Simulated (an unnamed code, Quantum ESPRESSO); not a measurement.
# LiBr (P6_3mc): phonons by linear response

Aim: the phonon dispersion of LiBr (P6_3mc), checked by a second program.

Main program and level: Quantum ESPRESSO 7.5; DFT LDA, scalar-relativistic, plane waves, PseudoDojo norm-conserving pseudopotentials.

This is a report of a sequence of runs, with most program output left out.

### 1. Set-up

Symmetry: P6_3mc, No. 186, hexagonal system. The conventional cell has a = 4.140 Å, b = 4.140 Å, c = 6.693 Å, α = 90.00°, β = 90.00°, γ = 120.00°. Li has 4 Br at 2.52 to 2.54 Å nearest. Nearest to Br lie 4 Li at 2.52 to 2.54 Å. Farther neighbours and most contacts between anions are not listed.

### 2. A first look

A cheap run with smearing and empty bands tells whether the crystal has a gap, which decides between fixed occupations and smearing later on.

probe.in

```
 &control
    calculation='scf',
    prefix='x',
    outdir='./tmp',
    pseudo_dir='./pseudo',
    tprnfor=.true.,
    tstress=.true.,
    verbosity='high',
 /
 &system
    ibrav=4,
    celldm(1)=7.82322234,
    celldm(3)=1.61678746,
    nat=4,
    ntyp=2,
    ecutwfc=66.0,
    occupations='smearing',
    smearing='gaussian',
    degauss=0.01,
 /
 &electrons
    conv_thr=1.0d-07,
    mixing_beta=0.7,
    electron_maxstep=100,
 /
ATOMIC_SPECIES
 Li      6.9400  Li.upf
 Br     79.9040  Br.upf
ATOMIC_POSITIONS crystal
 Li     0.666666670   0.333333330   0.876875240
 Li     0.333333330   0.666666670   0.376875240
 Br     0.666666670   0.333333330   0.498122760
 Br     0.333333330   0.666666670   0.998122760
K_POINTS automatic
 6 6 4 0 0 0
```

On the command line:

```
$ OMP_NUM_THREADS=1 mpirun -n 4 pw.x -nk 4 -in probe.in > probe.out
```

Run time: 7.5 s. Hardware: 4 MPI ranks of Arm Neoverse V2, shared host.

This step gave:

```yaml
volume_per_atom: 24.84 Å³
pressure: -1.741 GPa
gap_on_the_k_mesh: 4.633 eV
```

A gap of 4.6 eV opens on this mesh, so the crystal is taken as an insulator; the start stands at -1.7 GPa.

### 3. Relaxing the cell and atoms

Frequencies change by per cents with a per cent of volume, so the structure is first brought to rest at this level of theory.

relax.in

```
 &control
    calculation='vc-relax',
    prefix='x',
    outdir='./tmp',
    pseudo_dir='./pseudo',
    tprnfor=.true.,
    tstress=.true.,
    forc_conv_thr=2.0d-05,
    etot_conv_thr=1.0d-07,
    nstep=40,
 /
 &system
    ibrav=4,
    celldm(1)=7.82322234,
    celldm(3)=1.61678746,
    nat=4,
    ntyp=2,
    ecutwfc=66.0,
    occupations='fixed',
    nbnd=12,
 /
 &electrons
    conv_thr=1.0d-11,
    mixing_beta=0.7,
    electron_maxstep=100,
 /
 &ions
 /
 &cell
    press_conv_thr=0.1,
 /
ATOMIC_SPECIES
 Li      6.9400  Li.upf
 Br     79.9040  Br.upf
ATOMIC_POSITIONS crystal
 Li     0.666666670   0.333333330   0.876875240
 Li     0.333333330   0.666666670   0.376875240
 Br     0.666666670   0.333333330   0.498122760
 Br     0.333333330   0.666666670   0.998122760
K_POINTS automatic
 6 6 4 0 0 0
```

On the command line:

```
$ OMP_NUM_THREADS=1 mpirun -n 4 pw.x -nk 4 -in relax.in > relax.out
```

Wall time 90 s (4 MPI ranks); 6 min of CPU time.

Relaxation path:

```csv
step,energy less that of the first step (eV),largest force (eV/Å),pressure (GPa),volume (Å³)
1,0.0000,0.0034,-1.72,99.34
2,-0.0089,0.0028,-1.56,98.47
3,-0.0205,0.0017,-1.30,97.18
4,-0.0336,0.0003,-0.89,95.27
5,-0.0433,0.0041,-0.20,92.47
6,-0.0438,0.0052,0.01,91.67
7,-0.0438,0.0050,0.00,91.72
8,-0.0438,0.0046,-0.01,91.75
9,-0.0438,0.0038,-0.02,91.79
10,-0.0438,0.0024,-0.03,91.82
11,-0.0438,0.0009,-0.03,91.83
12,-0.0439,0.0008,-0.03,91.82
13,-0.0439,0.0025,-0.01,91.77
14,-0.0439,0.0022,-0.01,91.74
15,-0.0439,0.0014,0.00,91.71
16,-0.0439,0.0009,0.00,91.70
17,-0.0439,0.0002,0.00,91.71
18,-0.0401,0.0002,-0.08,91.71
```

```csv
"conventional cell, symmetrised",before,after,change
a (Å),4.140,4.042,-2.4 %
b (Å),4.140,4.042,-2.4 %
c (Å),6.693,6.480,-3.2 %
volume (Å³/atom),24.84,22.93,-7.7 %
```

Final coordinates:

```
Li Br
1.0
     4.04244    0.00000    0.00000
    -2.02122    3.50086    0.00000
     0.00000    0.00000    6.48020
Li Br
2 2
Direct
  0.66667 0.33333 0.87772
  0.33333 0.66667 0.37772
  0.66667 0.33333 0.49728
  0.33333 0.66667 0.99728
```

The last row of the table of steps is pw.x's closing run on a basis chosen anew for the final cell, so its energy can jump.

This step gave:

```yaml
volume_per_atom: 22.93 Å³
pressure: -0.08067 GPa
gap_on_the_k_mesh: 4.823 eV
```

The volume changes by -7.7 % from the cell with which this run began.

### 4. Self-consistent run for the response

Perturbation theory inherits every error of the wavefunctions, so the threshold is set near the limit of the arithmetic. With a gap, occupations are fixed, which also allows the response to an electric field.

scf.in

```
 &control
    calculation='scf',
    prefix='x',
    outdir='./tmp',
    pseudo_dir='./pseudo',
    tprnfor=.true.,
    tstress=.true.,
 /
 &system
    ibrav=4,
    celldm(1)=7.63910912,
    celldm(3)=1.60304038,
    nat=4,
    ntyp=2,
    ecutwfc=66.0,
    occupations='fixed',
    nbnd=12,
 /
 &electrons
    conv_thr=1.0d-12,
    mixing_beta=0.7,
    electron_maxstep=100,
 /
ATOMIC_SPECIES
 Li      6.9400  Li.upf
 Br     79.9040  Br.upf
ATOMIC_POSITIONS crystal
 Li     0.666666667   0.333333333   0.877721150
 Li     0.333333333   0.666666667   0.377721150
 Br     0.666666667   0.333333333   0.497276850
 Br     0.333333333   0.666666667   0.997276850
K_POINTS automatic
 6 6 4 0 0 0
```

On the command line:

```
$ OMP_NUM_THREADS=1 mpirun -n 4 pw.x -nk 4 -in scf.in > scf.out
```

It took 6.7 s on 4 MPI ranks.

The cell stands at -0.081 GPa, close enough for phonons.

### 5. Phonons on a q mesh

Linear response treats each wavevector in the unit cell, with no supercell; the 2×2×1 mesh fixes the range of the force constants to be had.

ph.in

```
phonons
 &inputph
    prefix='x',
    outdir='./tmp',
    fildyn='x.dyn',
    tr2_ph=1.0d-18,
    epsil=.true.,
    ldisp=.true.,
    nq1=2,
    nq2=2,
    nq3=1,
 /
```

On the command line:

```
$ OMP_NUM_THREADS=1 mpirun -n 4 ph.x -nk 4 -in ph.in > ph.out
```

The job ended after 7.2 min (4 MPI ranks; 28 min of CPU time).

This step gave:

| Item | Value |
| --- | --- |
| miss of the charge sum rule | 0.004440 e |
| largest acoustic frequency at the zone centre before the sum rule | 0.96 cm⁻¹ |
| highest optical zone-centre mode (no LO-TO term) | 359.4 cm⁻¹ |
| lowest optical zone-centre mode | 42.03 cm⁻¹ |
| mean high-frequency dielectric constant | 2.961 |
| largest Born charge in size (third of the trace) | 0.9979 e |
| lowest mode on the q mesh (acoustic ones at the zone centre apart) | 37.46 cm⁻¹ |

Frequencies (cm⁻¹) at each irreducible wavevector; negative means imaginary. Frequencies by wavevector:

```csv
q (fractions),star,mode 1,mode 2,mode 3,mode 4,mode 10,mode 11,mode 12
0 0 0,1,0.64,0.96,0.96,42.03,323.4,323.4,359.4
0 -0.5 0,3,37.46,59.47,59.56,80.2,321.4,370.4,374.5
```

Optical modes; normalised displacements of the dynamical-matrix file. The modes at Γ (shares of kinetic energy by element, %):

```csv
mode,frequency (cm⁻¹),symmetry,Li %,Br %
1,42.0,E2,8,92
2,42.0,E2,8,92
3,116.0,B1,1,99
4,307.5,A1,92,8
5,320.3,E2,92,8
6,320.3,E2,92,8
7,323.4,E1,92,8
8,323.4,E1,92,8
9,359.4,B1,99,1
```

Displacements in mode 1 (42.0 cm⁻¹), the largest set to 1:
```
Li1  0.03  0.97  0.00
Li2 -0.03 -0.97  0.00
Br3 -0.03 -1.00  0.00
Br4  0.03  1.00  0.00
```

Displacements in mode 9 (359.4 cm⁻¹), the largest set to 1:
```
Li1  0.00  0.00  1.00
Li2  0.00  0.00 -1.00
Br3  0.00  0.00 -0.03
Br4  0.00  0.00  0.03
```

Born charge (rows field, columns displacement), before the sum rule (e), principal values of the symmetric part by kind of site:

```csv
atom,atoms with these values,low,middle,high,mean
Li1,2,0.99,0.99,1.01,1.00
Br3,2,-1.01,-0.99,-0.99,-1.00
```

In full for Li1:

```
0.99 0.00 0.00
0.00 0.99 0.00
0.00 0.00 1.01
```

High-frequency dielectric tensor:

```
2.95 0.00 0.00
0.00 2.95 0.00
0.00 0.00 2.99
```

The acoustic modes at Γ come out as far as 1.0 cm⁻¹ from zero, where they should vanish, a small numerical error; the Born charges miss their sum rule by 0.0044 e, which is good.

### 6. Fourier transform to real space

The dynamical matrices of the mesh are Fourier-transformed to force constants in real space, after the long-range dipole part is taken out.

q2r.in

```
 &input
    fildyn='x.dyn',
    zasr='simple',
    flfrc='x.fc',
 /
```

On the command line:

```
$ q2r.x < q2r.in > q2r.out
```

Run time: 0.53 s. Hardware: 1 thread.

### 7. Dispersion

From the force constants any wavevector is cheap; points of the mesh come back as solved, but for the sum rule and, in polar crystals, the LO-TO term at Γ; the rest is interpolation.

matdyn.in

```
 &input
    asr='simple',
    flfrc='x.fc',
    flfrq='x.freq',
    flvec='x.modes',
    q_in_band_form=.true.,
    q_in_cryst_coord=.true.,
 /
12
  0.0000000   0.0000000   0.0000000  12  ! GAMMA
  0.5000000   0.0000000   0.0000000  12  ! M
  0.3333333   0.3333333   0.0000000  12  ! K
  0.0000000   0.0000000   0.0000000  12  ! GAMMA
  0.0000000   0.0000000   0.5000000  12  ! A
  0.5000000   0.0000000   0.5000000  12  ! L
  0.3333333   0.3333333   0.5000000  12  ! H
  0.0000000   0.0000000   0.5000000   1  ! A
  0.5000000   0.0000000   0.5000000  12  ! L
  0.5000000   0.0000000   0.0000000   1  ! M
  0.3333333   0.3333333   0.5000000  12  ! H
  0.3333333   0.3333333   0.0000000   1  ! K
```

On the command line:

```
$ matdyn.x -in matdyn.in > matdyn.out
```

It took 0.55 s on 1 thread.

Numbers from this step:

```
lowest frequency on the path : -121.5 cm⁻¹
```

Matdyn.x, sum rule simple. The phonon branches at the labelled points (cm⁻¹):

```csv
point,branch 1,branch 2,branch 3,branch 4,branch 9,branch 10,branch 11,branch 12
Γ,0,0,0,42,320,323,359,400
halfway,26,35,52,71,326,333,349,391
M,38,60,60,80,317,321,370,374
halfway,53,61,68,82,326,332,362,366
K,65,66,66,90,342,347,347,351
halfway,37,40,63,74,323,339,349,385
Γ,0,0,0,42,320,323,359,400
halfway,-62,-62,51,56,321,321,355,397
A,-116,-116,79,79,322,322,346,411
halfway,-119,-76,81,86,326,332,346,390
L,-122,-13,78,86,327,328,359,377
halfway,-120,38,76,85,321,339,355,371
H,-119,67,67,87,319,350,350,363
halfway,-119,-64,80,86,328,337,344,386
A,-116,-116,79,79,322,322,346,411
jump to L,-122,-13,78,86,327,328,359,377
halfway,-56,65,71,78,318,321,366,372
M,38,60,60,80,317,321,370,374
jump to H,-119,67,67,87,319,350,350,363
halfway,-24,69,69,96,342,346,346,349
K,65,66,66,90,342,347,347,351
```

The path dips to 122i cm⁻¹ between the solved wavevectors, whose modes are all real, so the dip may come from the interpolation.

### 8. Sums over the zone

Sums over the zone need many more wavevectors than were solved, so the interpolation is sampled on a dense mesh.

matdyn.in

```
 &input
    asr='simple',
    flfrc='x.fc',
    dos=.true.,
    fldos='x.dos',
    nk1=13,
    nk2=13,
    nk3=7,
    deltaE=1.0,
 /
```

On the command line:

```
$ matdyn.x -in matdyn.in > matdyn.out
```

The job ended after 5.5 s (1 thread).

Read from the output:

```
share of modes beyond 3i cm⁻¹ on the dense interpolated mesh : 0.072
```

The phonon density of states has structure finer than the step of the table below, so its rows give means over 10 cm⁻¹, whole bins alone (the curve runs from -105 to 405 cm⁻¹). Peaks (cm⁻¹: height): total 81.4: 0.137, 108.4: 0.100, 315.4: 0.226, 324.4: 0.183, 348.4: 0.0787; Br -101.6: 0.0266, 60.4: 0.0701, 81.4: 0.130, 108.4: 0.0992, 315.4: 0.0209; Li 315.4: 0.205, 324.4: 0.171, 348.4: 0.0771.

Tetrahedra. The phonon density of states by wavenumber; means over each step; values in 1/cm⁻¹/cell:

```csv
wavenumber (cm⁻¹),total,Br,Li
-90,0.00841,0.00712,0.00128
-80,0.00876,0.00753,0.00123
-70,0.00886,0.00774,0.00113
-60,0.00768,0.00678,9.0e-4
-50,0.00695,0.00619,7.6e-4
-40,0.00657,0.00590,6.8e-4
-30,0.00634,0.00572,6.2e-4
-20,0.00625,0.00566,5.9e-4
-10,0.00651,0.00592,5.9e-4
0,0.00701,0.00641,6.1e-4
10,0.00752,0.00688,6.3e-4
20,0.00875,0.00804,7.1e-4
30,0.0129,0.0119,0.00101
40,0.0184,0.0171,0.00138
50,0.0356,0.0330,0.00252
60,0.0655,0.0612,0.00433
70,0.0756,0.0711,0.00447
80,0.111,0.106,0.00569
90,0.0490,0.0471,0.00185
100,0.0535,0.0524,0.00105
110,0.0644,0.0638,5.4e-4
120,0.00115,0.00114,8.3e-6
130,0,0,0
140,0,0,0
150,0,0,0
160,0,0,0
170,0,0,0
180,0,0,0
190,0,0,0
200,0,0,0
210,0,0,0
220,0,0,0
230,0,0,0
240,0,0,0
250,0,0,0
260,0,0,0
270,0,0,0
280,0,0,0
290,0,0,0
300,0.00297,2.3e-4,0.00275
310,0.103,0.00943,0.0939
320,0.152,0.0120,0.139
330,0.112,0.00657,0.106
340,0.0314,0.00138,0.0300
350,0.0649,0.00144,0.0634
360,0.0378,8.6e-4,0.0370
370,0.0307,7.6e-4,0.0300
380,0.0327,0.00136,0.0313
390,0.0225,0.00141,0.0211
400,0.00636,4.3e-4,0.00594
```

### 9. Zone-centre analysis

A rigid shift of the crystal must cost nothing, but grids and finite bases break this; the acoustic sum rule is imposed before the matrix is diagonalised again. With Born charges the intensities follow, and the static dielectric tensor.

dynmat.in

```
 &input
    fildyn='x.dyn1',
    asr='simple',
    lperm=.true.,
 /
```

On the command line:

```
$ dynmat.x -in dynmat.in > dynmat.out
```

It took 0.52 s on 1 thread.

Read from the output:

```
lowest optical zone-centre mode : 42.02 cm⁻¹
mean static dielectric constant : 4.617
```

Zone-centre frequencies as printed; negative means imaginary. Modes:

```csv
mode,frequency (cm⁻¹)
1,0
2,0
3,0
4,42.02
5,42.02
6,116
7,307.5
8,320.3
9,320.3
10,323.4
11,323.4
12,359.4
```

Degenerate modes summed, no LO-TO term. Lines of the infrared spectrum (strongest = 100):

```csv
position (cm⁻¹),lines merged,label,"IR intensity, relative"
42,2,E2,0.0
116,1,B1,0.0
307,1,A1,53
320,2,E2,0.0
323,2,E1,100
359,1,B1,0.0
```

Static dielectric tensor (ions relaxed, fixed cell):

```
4.52 0.00 0.00
0.00 4.52 0.00
0.00 0.00 4.82
```

The rule moves no optical mode by more than 0.1 cm⁻¹.

### 10. Sum rules set otherwise (asr no)

Without the rule the raw error of the acoustic modes shows.

dynmat.in

```
 &input
    fildyn='x.dyn1',
    asr='no',
    lperm=.true.,
 /
```

On the command line:

```
$ dynmat.x -in dynmat.in > dynmat.out
```

Elapsed: 0.52 s, on 1 thread.

This step gave:

```yaml
largest_acoustic_frequency_at_the_zone_centre_before_the_sum_rule: 0.95 cm⁻¹
lowest_optical_zone_centre_mode: 42.03 cm⁻¹
mean_static_dielectric_constant: 4.615
```

Zone-centre frequencies as printed; negative means imaginary. Modes:

```csv
mode,frequency (cm⁻¹)
1,0.64
2,0.95
3,0.95
4,42.03
5,42.03
6,116
7,307.5
8,320.3
9,320.3
10,323.4
11,323.4
12,359.4
```

Against the first rule no mode moves by more than 1.0 cm⁻¹.

### 11. Sum rules set otherwise: a sum rule for molecules or wires on a crystal

This rule also removes rotations, which suits molecules and not a crystal; it is tried to see the harm.

dynmat.in

```
 &input
    fildyn='x.dyn1',
    asr='zero-dim',
    lperm=.true.,
 /
```

On the command line:

```
$ dynmat.x -in dynmat.in > dynmat.out
```

Wall time 0.52 s (1 thread).

The program raised no error, yet the settings are not those of a careful run.

The fault: a sum rule for molecules or wires on a crystal; 3 optical modes are projected out to zero frequency, as if they were rotations.

For a crystal the rule has to be 'simple' or 'crystal'.

Zone-centre frequencies as printed; negative means imaginary. Modes:

```csv
mode,frequency (cm⁻¹)
1,0
2,0
3,0
4,0
5,0
6,0
7,101.2
8,292.5
9,307.5
10,315
11,341.5
12,347.4
```

### 12. The LO-TO splitting (1 0 0)

A longitudinal polar mode sets up a macroscopic field that stiffens it; the term hangs on the direction from which q goes to zero.

dynmat.in

```
 &input
    fildyn='x.dyn1',
    asr='simple',
    q(1)=1.0,
    q(2)=0.0,
    q(3)=0.0,
 /
```

On the command line:

```
$ dynmat.x -in dynmat.in > dynmat.out
```

It took 0.52 s on 1 thread.

This step gave:

```
highest mode moved by the LO-TO term : 400.3 cm⁻¹
```

Zone-centre frequencies as printed; negative means imaginary. Modes:

```csv
mode,frequency (cm⁻¹)
1,0
2,0
3,0
4,42.02
5,42.02
6,116
7,307.5
8,320.3
9,320.3
10,323.4
11,359.4
12,400.3
```

The field moves one mode, from 323 to 400 cm⁻¹; the others stay.

### 13. The LO-TO splitting (0 0 1)

dynmat.in

```
 &input
    fildyn='x.dyn1',
    asr='simple',
    q(1)=0.0,
    q(2)=0.0,
    q(3)=1.0,
 /
```

On the command line:

```
$ dynmat.x -in dynmat.in > dynmat.out
```

Run time: 0.52 s. Hardware: 1 thread.

This step gave:

| Property | Result |
| --- | --- |
| highest mode moved by the LO-TO term | 390.4 cm⁻¹ |

Zone-centre frequencies as printed; negative means imaginary. Modes:

```csv
mode,frequency (cm⁻¹)
1,0
2,0
3,0
4,42.02
5,42.02
6,116
7,320.3
8,320.3
9,323.4
10,323.4
11,359.4
12,390.4
```

The field moves one mode, from 308 to 390 cm⁻¹; the others stay.

### 14. Modes along a direction of q (1 1 1)

dynmat.in

```
 &input
    fildyn='x.dyn1',
    asr='simple',
    q(1)=1.0,
    q(2)=1.0,
    q(3)=1.0,
 /
```

On the command line:

```
$ dynmat.x -in dynmat.in > dynmat.out
```

It took 0.52 s on 1 thread.

This step gave:

* highest mode moved by the LO-TO term: 397.4 cm⁻¹

Zone-centre frequencies as printed; negative means imaginary. Modes:

```csv
mode,frequency (cm⁻¹)
1,0
2,0
3,0
4,42.02
5,42.02
6,116
7,312.4
8,320.3
9,320.3
10,323.4
11,359.4
12,397.4
```

The field moves 2 modes; the highest of them now lies at 397 cm⁻¹, where the highest that moved away lay at 323.

(Part 1 of 2 ends here.)

[Host names and launcher messages were left out of these logs when they were recorded.]

[Logs are printed without paths, hosts, clocks, repeated set-up lines and the standing remarks that a program may print on its own settings, such as how far it seeks lower states.]

[Hosts, paths, dates, database ids (printed as entryN), source tags and the programs' standing remarks are cut or masked in the printed files.]
